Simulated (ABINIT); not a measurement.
**BN (Qingsongite): G0W0 in ABINIT against the wavefunction cutoff in GW**

How does the gap of BN (Qingsongite) converge in the wavefunction cutoff in GW?

Method: PBE and many-body steps on it, plane waves, in ABINIT 10.8.3.

### Step 1. Starting point

It takes space group F-43m (No. 216, cubic). Conventional cell: a = 3.615 Å, b = 3.615 Å, c = 3.615 Å, α = 90.00°, β = 90.00°, γ = 90.00°. Nearest to B lie 4 N at 1.57 Å. Nearest to N lie 4 B at 1.57 Å. Farther neighbours and most contacts between anions are not listed.

The cell and positions come from the Crystallography Open Database and are kept as given unless a step says otherwise.

### Step 2. Screening, 8×8×8 mesh, 58 bands, screening to 261.2 eV

This step: ABINIT 10.8.3; RPA screening on PBE, plane waves, norm-conserving pseudopotentials.

The RPA dielectric matrix is built and inverted for each q.

Contents of run.abi:

```
acell 3*1.0 Angstrom
rprim 
  -0.000000000000 1.807500000000 1.807500000000
  1.807500000000 0.000000000000 1.807500000000
  1.807500000000 1.807500000000 -0.000000000000
ntypat 2
znucl 5 7
natom 2
typat 1 2
xred 
  0.000000000000 0.000000000000 0.000000000000
  0.250000000000 0.250000000000 0.250000000000
pp_dirpath "pseudos"
pseudos "B.upf, N.upf"
ecut 36
ngkpt 8 8 8
nshiftk 1
shiftk 0 0 0
kptopt 1
chksymbreak 0
istwfk *1
occopt 1
irdwfk 1
optdriver 3
nband 58
ecuteps 9.6
inclvkb 2
awtr 1
symchi 1
ecutwfn 10.8
indata_prefix "in"
outdata_prefix "out"
tmpdata_prefix "tmp"
```

Launch:

```console
> OMP_NUM_THREADS=1 mpirun -n 8 abinit run.abi > log
```

Log:

```text
.Version 10.8.3 of ABINIT. v10.8.2 released Aug 2026.

 Symmetries : space group F-4 3 m (#216); Bravais cF (face-center cubic)
[... echo of the input left out ...]
== DATASET  1 ==================================================================
-   mpi_nproc: 8, omp_nthreads: 1 (-1 if OMP is not activated)

--- !DatasetInfo
iteration_state: {dtset: 1, }
dimensions: {natom: 2, nkpt: 29, mband: 58, nsppol: 1, nspinor: 1, nspden: 1, mpw: 144, }
cutoff_energies: {ecut:  10.8, pawecutdg:  -1.0, }
electrons: {nelect:   8.00000000E+00, charge:   0.00000000E+00, occopt:   1.00000000E+00, tsmear:   1.00000000E-02, }

 SCREENING: Calculation of the susceptibility and dielectric matrices

 Based on a program developped by R.W. Godby, V. Olevano, G. Onida, and L. Reining.
 Incorporated in ABINIT by V. Olevano, G.-M. Rignanese, and M. Torrent.
.Using double precision arithmetic ; gwpc =  8

[... cell and pseudopotentials left out ...]
--------------------------------------------------------------------------------

 ==== K-mesh for the wavefunctions ====
 Number of points in the irreducible wedge :    29
[... list of points left out ...]
 Together with 24 symmetry operations and time-reversal symmetry
 yields   512 points in the full Brillouin Zone.

 ==== Q-mesh for the screening function ====
 Number of points in the irreducible wedge :    29
[... list of points left out ...]
 Together with 24 symmetry operations and time-reversal symmetry
 yields   512 points in the full Brillouin Zone.

 setmesh: FFT mesh size selected  =    15x   15x   15
          total number of points  =         3375

 vcoul_init : cutoff-mode = AUXILIARY_FUNCTION
 q-points for optical limit:   1
     1)      0.000010    0.000020    0.000030

- screening: taking advantage of time-reversal symmetry
- Maximum band index for partially occupied states nbvw = 4
- Remaining bands to be divided among processors   nbcw = 54
- Number of bands treated by each node ~6

 Number of electrons calculated from density =    7.9616; Expected =    8.0000
 average of density, n =  0.099894
 r_s =    1.3370
 omega_plasma =   30.4878 [eV]

 calculating chi0 at frequencies [eV] :
  1    0.000000E+00    0.000000E+00
  2    0.000000E+00    3.048776E+01

--------------------------------------------------------------------------------
  q-point number  1        q = ( 0.000000, 0.000000, 0.000000) [r.l.u.]
--------------------------------------------------------------------------------
[... chi0 elements left out ...]
 For q-point:  0.000010 0.000020 0.000030
  dielectric constant =   4.4184
  dielectric constant without local fields =   4.7771

  Average fulfillment of the sum rule on Im[epsilon] for q-point    1 :     83.06  [%]
[... wings left out ...]
  q-point number  2        q = ( 0.125000, 0.000000, 0.000000) [r.l.u.]
--------------------------------------------------------------------------------
[... chi0 elements left out ...]
  Average fulfillment of the sum rule on Im[epsilon] for q-point    2 :    101.82  [%]

 [... 27 further q-points ...]
```

It took 17 s on 8 MPI ranks of AMD EPYC 7R43, shared host; peak memory 0.74 GiB; 2.2 min of CPU time.

Numbers from this step:

```
ε∞ with local fields, on this mesh, along the program's q direction : 4.418
the same without local fields                                       : 4.777
plasma frequency                                                    : 30.49 eV
plane waves in the screening matrix                                 : 113
```

Local fields lower ε∞ by 8 %.

### Step 3. 10.8 Ha

This step: G0W0 on PBE, plane waves, norm-conserving pseudopotentials.

run.abi: that of step 2 with these lines changed.

```diff
@@ -23,8 +23,17 @@
 irdwfk 1
-optdriver 3
+optdriver 4
 nband 58
+gwcalctyp 0
+ecutsigx 10.8
+symsigma 1
+nkptgw 2
+kptgw 
+  0.0000000000 0.0000000000 0.0000000000
+  0.5000000000 0.5000000000 0.0000000000
+bdgw 
+  2 7
+  3 6
 ecuteps 9.6
-inclvkb 2
-awtr 1
-symchi 1
+irdscr 1
+ppmodel 1
 ecutwfn 10.8
```

Log:

```text
.Version 10.8.3 of ABINIT. v10.8.2 released Aug 2026.

 Symmetries : space group F-4 3 m (#216); Bravais cF (face-center cubic)
[... echo of the input left out ...]
== DATASET  1 ==================================================================
-   mpi_nproc: 8, omp_nthreads: 1 (-1 if OMP is not activated)

--- !DatasetInfo
iteration_state: {dtset: 1, }
dimensions: {natom: 2, nkpt: 29, mband: 58, nsppol: 1, nspinor: 1, nspden: 1, mpw: 144, }
cutoff_energies: {ecut:  10.8, pawecutdg:  -1.0, }
electrons: {nelect:   8.00000000E+00, charge:   0.00000000E+00, occopt:   1.00000000E+00, tsmear:   1.00000000E-02, }

 SIGMA: Calculation of the GW corrections

 Based on a program developped by R.W. Godby, V. Olevano, G. Onida, and L. Reining.
 Incorporated in ABINIT by V. Olevano, G.-M. Rignanese, and M. Torrent.
.Using double precision arithmetic ; gwpc =  8

[... cell and pseudopotentials left out ...]
--------------------------------------------------------------------------------

 ==== K-mesh for the wavefunctions ====
 Number of points in the irreducible wedge :    29
[... list of points left out ...]
 Together with 24 symmetry operations and time-reversal symmetry
 yields   512 points in the full Brillouin Zone.

 ==== Q-mesh for screening function ====
 Number of points in the irreducible wedge :    29
[... list of points left out ...]
 Together with 24 symmetry operations and time-reversal symmetry
 yields   512 points in the full Brillouin Zone.

 vcoul_init : cutoff-mode = AUXILIARY_FUNCTION
 q-points for optical limit:   1
     1)      0.000010    0.000020    0.000030
 setmesh: FFT mesh size selected  =    15x   15x   15
          total number of points  =         3375

 Number of electrons calculated from density =    7.9616; Expected =    8.0000
 average of density, n =  0.099894
 r_s =    1.3370
 omega_plasma =   30.4878 [eV]

 === KS Band Gaps ===
  >>>> For spin  1
   Minimum direct gap =   8.8782 [eV], located at k-point      :   0.0000  0.0000  0.0000
   Fundamental gap    =   4.5349 [eV], Top of valence bands at :   0.0000  0.0000  0.0000
                                       Bottom of conduction at :   0.5000  0.5000  0.0000
 SIGMA fundamental parameters:
 PLASMON POLE MODEL  1
 number of plane-waves for SigmaX                  137
 number of plane-waves for SigmaC and W            113
 number of plane-waves for wavefunctions           137
 number of bands                                    58
 number of independent spin polarizations            1
 number of spinorial components                      1
 number of k-points in IBZ                          29
 number of q-points in IBZ                          29
 number of symmetry operations                      24
 number of k-points in BZ                          512
 number of q-points in BZ                          512
 number of frequencies for dSigma/dE                 9
 frequency step for dSigma/dE [eV]                0.25
 number of omega for Sigma on real axis              0
 max omega for Sigma on real axis  [eV]           0.00
 zcut for avoiding poles [eV]                     0.10

 EPSILON^-1 parameters (SCR file):
 dimension of the eps^-1 matrix on file            113
 dimension of the eps^-1 matrix used               113
 number of plane-waves for wavefunctions           137
 number of bands                                    58
 number of q-points in IBZ                          29
 number of frequencies                               2
 number of real frequencies                          1
 number of imag frequencies                          1

 matrix elements of self-energy operator (all in [eV])

 Perturbative Calculation

--- !SelfEnergy_ee
iteration_state: {dtset: 1, }
kpoint     : [   0.000,    0.000,    0.000, ]
spin       : 1
KS_gap     :    8.878
QP_gap     :   10.739
Delta_QP_KS:    1.861
data: !SigmaeeData |
     Band     E0 <VxcDFT>   SigX SigC(E0)      Z dSigC/dE  Sig(E)    E-E0       E
        2   8.220 -18.219 -21.521   2.655   0.833  -0.201 -18.758  -0.539   7.682
        3   8.220 -18.219 -21.521   2.655   0.833  -0.201 -18.758  -0.539   7.682
        4   8.220 -18.219 -21.521   2.655   0.833  -0.201 -18.758  -0.539   7.682
        5  17.099 -13.752  -7.100  -5.086   0.844  -0.184 -12.429   1.322  18.421
        6  17.099 -13.752  -7.100  -5.086   0.844  -0.184 -12.429   1.322  18.421
        7  17.099 -13.752  -7.100  -5.086   0.844  -0.184 -12.429   1.322  18.421

--- !SelfEnergy_ee
iteration_state: {dtset: 1, }
kpoint     : [   0.500,    0.500,    0.000, ]
spin       : 1
KS_gap     :    9.442
QP_gap     :   11.266
Delta_QP_KS:    1.824
data: !SigmaeeData |
     Band     E0 <VxcDFT>   SigX SigC(E0)      Z dSigC/dE  Sig(E)    E-E0       E
        3   3.313 -16.322 -21.296   3.576   0.822  -0.217 -17.471  -1.149   2.164
        4   3.313 -16.322 -21.296   3.576   0.822  -0.217 -17.471  -1.149   2.164
        5  12.755 -12.504  -7.321  -4.394   0.855  -0.170 -11.829   0.675  13.430
        6  17.562 -12.653  -6.737  -4.980   0.852  -0.174 -11.856   0.797  18.359

== END DATASET(S) ==============================================================
================================================================================

 -outvars: echo values of variables after computation  --------
           etotal      0.0000000000E+00
            nband          58
             nkpt          29
          spgroup         216
 [... the other variables as echoed above ...]

 Calculation completed.
```

It took 5.3 s on 8 MPI ranks; peak memory 0.75 GiB.

Numbers from this step:

| Item | Value |
| --- | --- |
| G0W0 gap on the points computed | 5.748 eV |
| starting gap on the mesh | 4.535 eV |
| k of the valence top | 0, 0, 0 |
| k of the conduction bottom | 0.5, 0.5, 0 |
| Z at the valence top | 0.833 |
| Z at the conduction bottom | 0.855 |
| least direct G0W0 gap on the computed points | 10.74 eV |

### Step 4. Screening, 8×8×8 mesh, 58 bands, screening to 261.2 eV

This step: RPA screening on PBE, plane waves, norm-conserving pseudopotentials.

run.abi: that of step 3 with these lines changed.

```diff
@@ -23,18 +23,9 @@
 irdwfk 1
-optdriver 4
+optdriver 3
 nband 58
-gwcalctyp 0
-ecutsigx 10.8
-symsigma 1
-nkptgw 2
-kptgw 
-  0.0000000000 0.0000000000 0.0000000000
-  0.5000000000 0.5000000000 0.0000000000
-bdgw 
-  2 7
-  3 6
 ecuteps 9.6
-irdscr 1
-ppmodel 1
-ecutwfn 10.8
+inclvkb 2
+awtr 1
+symchi 1
+ecutwfn 18
 indata_prefix "in"
```

Log:

```text
.Version 10.8.3 of ABINIT. v10.8.2 released Aug 2026.

 Symmetries : space group F-4 3 m (#216); Bravais cF (face-center cubic)
[... echo of the input left out ...]
== DATASET  1 ==================================================================
-   mpi_nproc: 8, omp_nthreads: 1 (-1 if OMP is not activated)

--- !DatasetInfo
iteration_state: {dtset: 1, }
dimensions: {natom: 2, nkpt: 29, mband: 58, nsppol: 1, nspinor: 1, nspden: 1, mpw: 303, }
cutoff_energies: {ecut:  18.0, pawecutdg:  -1.0, }
electrons: {nelect:   8.00000000E+00, charge:   0.00000000E+00, occopt:   1.00000000E+00, tsmear:   1.00000000E-02, }

 SCREENING: Calculation of the susceptibility and dielectric matrices

 Based on a program developped by R.W. Godby, V. Olevano, G. Onida, and L. Reining.
 Incorporated in ABINIT by V. Olevano, G.-M. Rignanese, and M. Torrent.
.Using double precision arithmetic ; gwpc =  8

[... cell and pseudopotentials left out ...]
--------------------------------------------------------------------------------

 ==== K-mesh for the wavefunctions ====
 Number of points in the irreducible wedge :    29
[... list of points left out ...]
 Together with 24 symmetry operations and time-reversal symmetry
 yields   512 points in the full Brillouin Zone.

 ==== Q-mesh for the screening function ====
 Number of points in the irreducible wedge :    29
[... list of points left out ...]
 Together with 24 symmetry operations and time-reversal symmetry
 yields   512 points in the full Brillouin Zone.

 setmesh: FFT mesh size selected  =    15x   15x   15
          total number of points  =         3375

 vcoul_init : cutoff-mode = AUXILIARY_FUNCTION
 q-points for optical limit:   1
     1)      0.000010    0.000020    0.000030

- screening: taking advantage of time-reversal symmetry
- Maximum band index for partially occupied states nbvw = 4
- Remaining bands to be divided among processors   nbcw = 54
- Number of bands treated by each node ~6

 Number of electrons calculated from density =    7.9950; Expected =    8.0000
 average of density, n =  0.100313
 r_s =    1.3351
 omega_plasma =   30.5517 [eV]

 calculating chi0 at frequencies [eV] :
  1    0.000000E+00    0.000000E+00
  2    0.000000E+00    3.055169E+01

--------------------------------------------------------------------------------
  q-point number  1        q = ( 0.000000, 0.000000, 0.000000) [r.l.u.]
--------------------------------------------------------------------------------
[... chi0 elements left out ...]
 For q-point:  0.000010 0.000020 0.000030
  dielectric constant =   4.3266
  dielectric constant without local fields =   4.6800

  Average fulfillment of the sum rule on Im[epsilon] for q-point    1 :     83.86  [%]
[... wings left out ...]
  q-point number  2        q = ( 0.125000, 0.000000, 0.000000) [r.l.u.]
--------------------------------------------------------------------------------
[... chi0 elements left out ...]
  Average fulfillment of the sum rule on Im[epsilon] for q-point    2 :     96.55  [%]

 [... 27 further q-points ...]
```

Wall time 17 s (8 MPI ranks); peak memory 0.75 GiB.

This step gave:

```
ε∞ with local fields, on this mesh, along the program's q direction : 4.327
the same without local fields                                       : 4.68
plasma frequency                                                    : 30.55 eV
plane waves in the screening matrix                                 : 113
```

### Step 5. 18 Ha

The self-energy is evaluated for the states that the input lists, and the levels follow from it, in one-shot runs by the linearised quasiparticle equation.

This step: G0W0 on PBE, plane waves, norm-conserving pseudopotentials.

run.abi: that of step 4 with these lines changed.

```diff
@@ -23,8 +23,17 @@
 irdwfk 1
-optdriver 3
+optdriver 4
 nband 58
+gwcalctyp 0
+ecutsigx 18
+symsigma 1
+nkptgw 2
+kptgw 
+  0.0000000000 0.0000000000 0.0000000000
+  0.5000000000 0.5000000000 0.0000000000
+bdgw 
+  2 7
+  3 6
 ecuteps 9.6
-inclvkb 2
-awtr 1
-symchi 1
+irdscr 1
+ppmodel 1
 ecutwfn 18
```

Log:

```text
.Version 10.8.3 of ABINIT. v10.8.2 released Aug 2026.

 Symmetries : space group F-4 3 m (#216); Bravais cF (face-center cubic)
[... echo of the input left out ...]
== DATASET  1 ==================================================================
-   mpi_nproc: 8, omp_nthreads: 1 (-1 if OMP is not activated)

--- !DatasetInfo
iteration_state: {dtset: 1, }
dimensions: {natom: 2, nkpt: 29, mband: 58, nsppol: 1, nspinor: 1, nspden: 1, mpw: 303, }
cutoff_energies: {ecut:  18.0, pawecutdg:  -1.0, }
electrons: {nelect:   8.00000000E+00, charge:   0.00000000E+00, occopt:   1.00000000E+00, tsmear:   1.00000000E-02, }

 SIGMA: Calculation of the GW corrections

 Based on a program developped by R.W. Godby, V. Olevano, G. Onida, and L. Reining.
 Incorporated in ABINIT by V. Olevano, G.-M. Rignanese, and M. Torrent.
.Using double precision arithmetic ; gwpc =  8

[... cell and pseudopotentials left out ...]
--------------------------------------------------------------------------------

 ==== K-mesh for the wavefunctions ====
 Number of points in the irreducible wedge :    29
[... list of points left out ...]
 Together with 24 symmetry operations and time-reversal symmetry
 yields   512 points in the full Brillouin Zone.

 ==== Q-mesh for screening function ====
 Number of points in the irreducible wedge :    29
[... list of points left out ...]
 Together with 24 symmetry operations and time-reversal symmetry
 yields   512 points in the full Brillouin Zone.

 vcoul_init : cutoff-mode = AUXILIARY_FUNCTION
 q-points for optical limit:   1
     1)      0.000010    0.000020    0.000030
 setmesh: FFT mesh size selected  =    18x   18x   18
          total number of points  =         5832

 Number of electrons calculated from density =    7.9950; Expected =    8.0000
[...]
number of omega for Sigma on real axis              0
 max omega for Sigma on real axis  [eV]           0.00
 zcut for avoiding poles [eV]                     0.10

 EPSILON^-1 parameters (SCR file):
 dimension of the eps^-1 matrix on file            113
 dimension of the eps^-1 matrix used               113
 number of plane-waves for wavefunctions           283
 number of bands                                    58
 number of q-points in IBZ                          29
 number of frequencies                               2
 number of real frequencies                          1
 number of imag frequencies                          1

 matrix elements of self-energy operator (all in [eV])

 Perturbative Calculation

--- !SelfEnergy_ee
iteration_state: {dtset: 1, }
kpoint     : [   0.000,    0.000,    0.000, ]
spin       : 1
KS_gap     :    8.878
QP_gap     :   10.869
Delta_QP_KS:    1.991
data: !SigmaeeData |
     Band     E0 <VxcDFT>   SigX SigC(E0)      Z dSigC/dE  Sig(E)    E-E0       E
        2   8.220 -18.509 -22.001   2.596   0.829  -0.207 -19.252  -0.743   7.478
        3   8.220 -18.509 -22.001   2.596   0.829  -0.207 -19.252  -0.743   7.478
        4   8.220 -18.509 -22.001   2.596   0.829  -0.207 -19.252  -0.743   7.478
[...]
--- !SelfEnergy_ee
iteration_state: {dtset: 1, }
kpoint     : [   0.500,    0.500,    0.000, ]
spin       : 1
KS_gap     :    9.442
QP_gap     :   11.343
Delta_QP_KS:    1.901
data: !SigmaeeData |
     Band     E0 <VxcDFT>   SigX SigC(E0)      Z dSigC/dE  Sig(E)    E-E0       E
[...]
5  12.755 -12.556  -7.386  -4.420   0.854  -0.170 -11.916   0.640  13.395
        6  17.562 -12.691  -6.775  -5.009   0.851  -0.175 -11.919   0.771  18.333

== END DATASET(S) ==============================================================
================================================================================

 -outvars: echo values of variables after computation  --------
           etotal      0.0000000000E+00
            nband          58
             nkpt          29
          spgroup         216
 [... the other variables as echoed above ...]

 Calculation completed.
```

Run time: 5.5 s. Hardware: 8 MPI ranks; peak memory 0.78 GiB; 41 s of CPU time.

Numbers from this step:

| Quantity | Value |
| --- | --- |
| G0W0 gap on the points computed | 5.917 eV |
| starting gap on the mesh | 4.535 eV |
| k of the valence top | 0, 0, 0 |
| k of the conduction bottom | 0.5, 0.5, 0 |
| Z at the valence top | 0.829 |
| Z at the conduction bottom | 0.854 |
| least direct G0W0 gap on the computed points | 10.87 eV |

The gap on the mesh goes from 4.53 eV to 5.92 eV, a correction of +1.38 eV.

(Part 1 of 2 ends here.)

[Paths, hosts, dates, memory and timing lines, banners, echoed tables and standing remarks are left out of the program output.]

[Logs are printed without paths, hosts, clocks, repeated set-up lines and the standing remarks that a program may print on its own settings, such as how far it seeks lower states.]

[Runs of the session that timed out or met a known fault of the program may be left out.]

[Hosts, paths, dates, database ids (printed as entryN), source tags and the programs' standing remarks are cut or masked in the printed files.]

[G0W0 gaps are taken among the corrected bands and points alone; a level outside them can change the order at an edge.]

[Where the unnamed code stands beside ABINIT at settings called matched, ABINIT's density can come from a denser mesh and the files from another edition; pairs whose starting gaps differed by over 0.03 eV were left out, so agreement reads better than it is.]
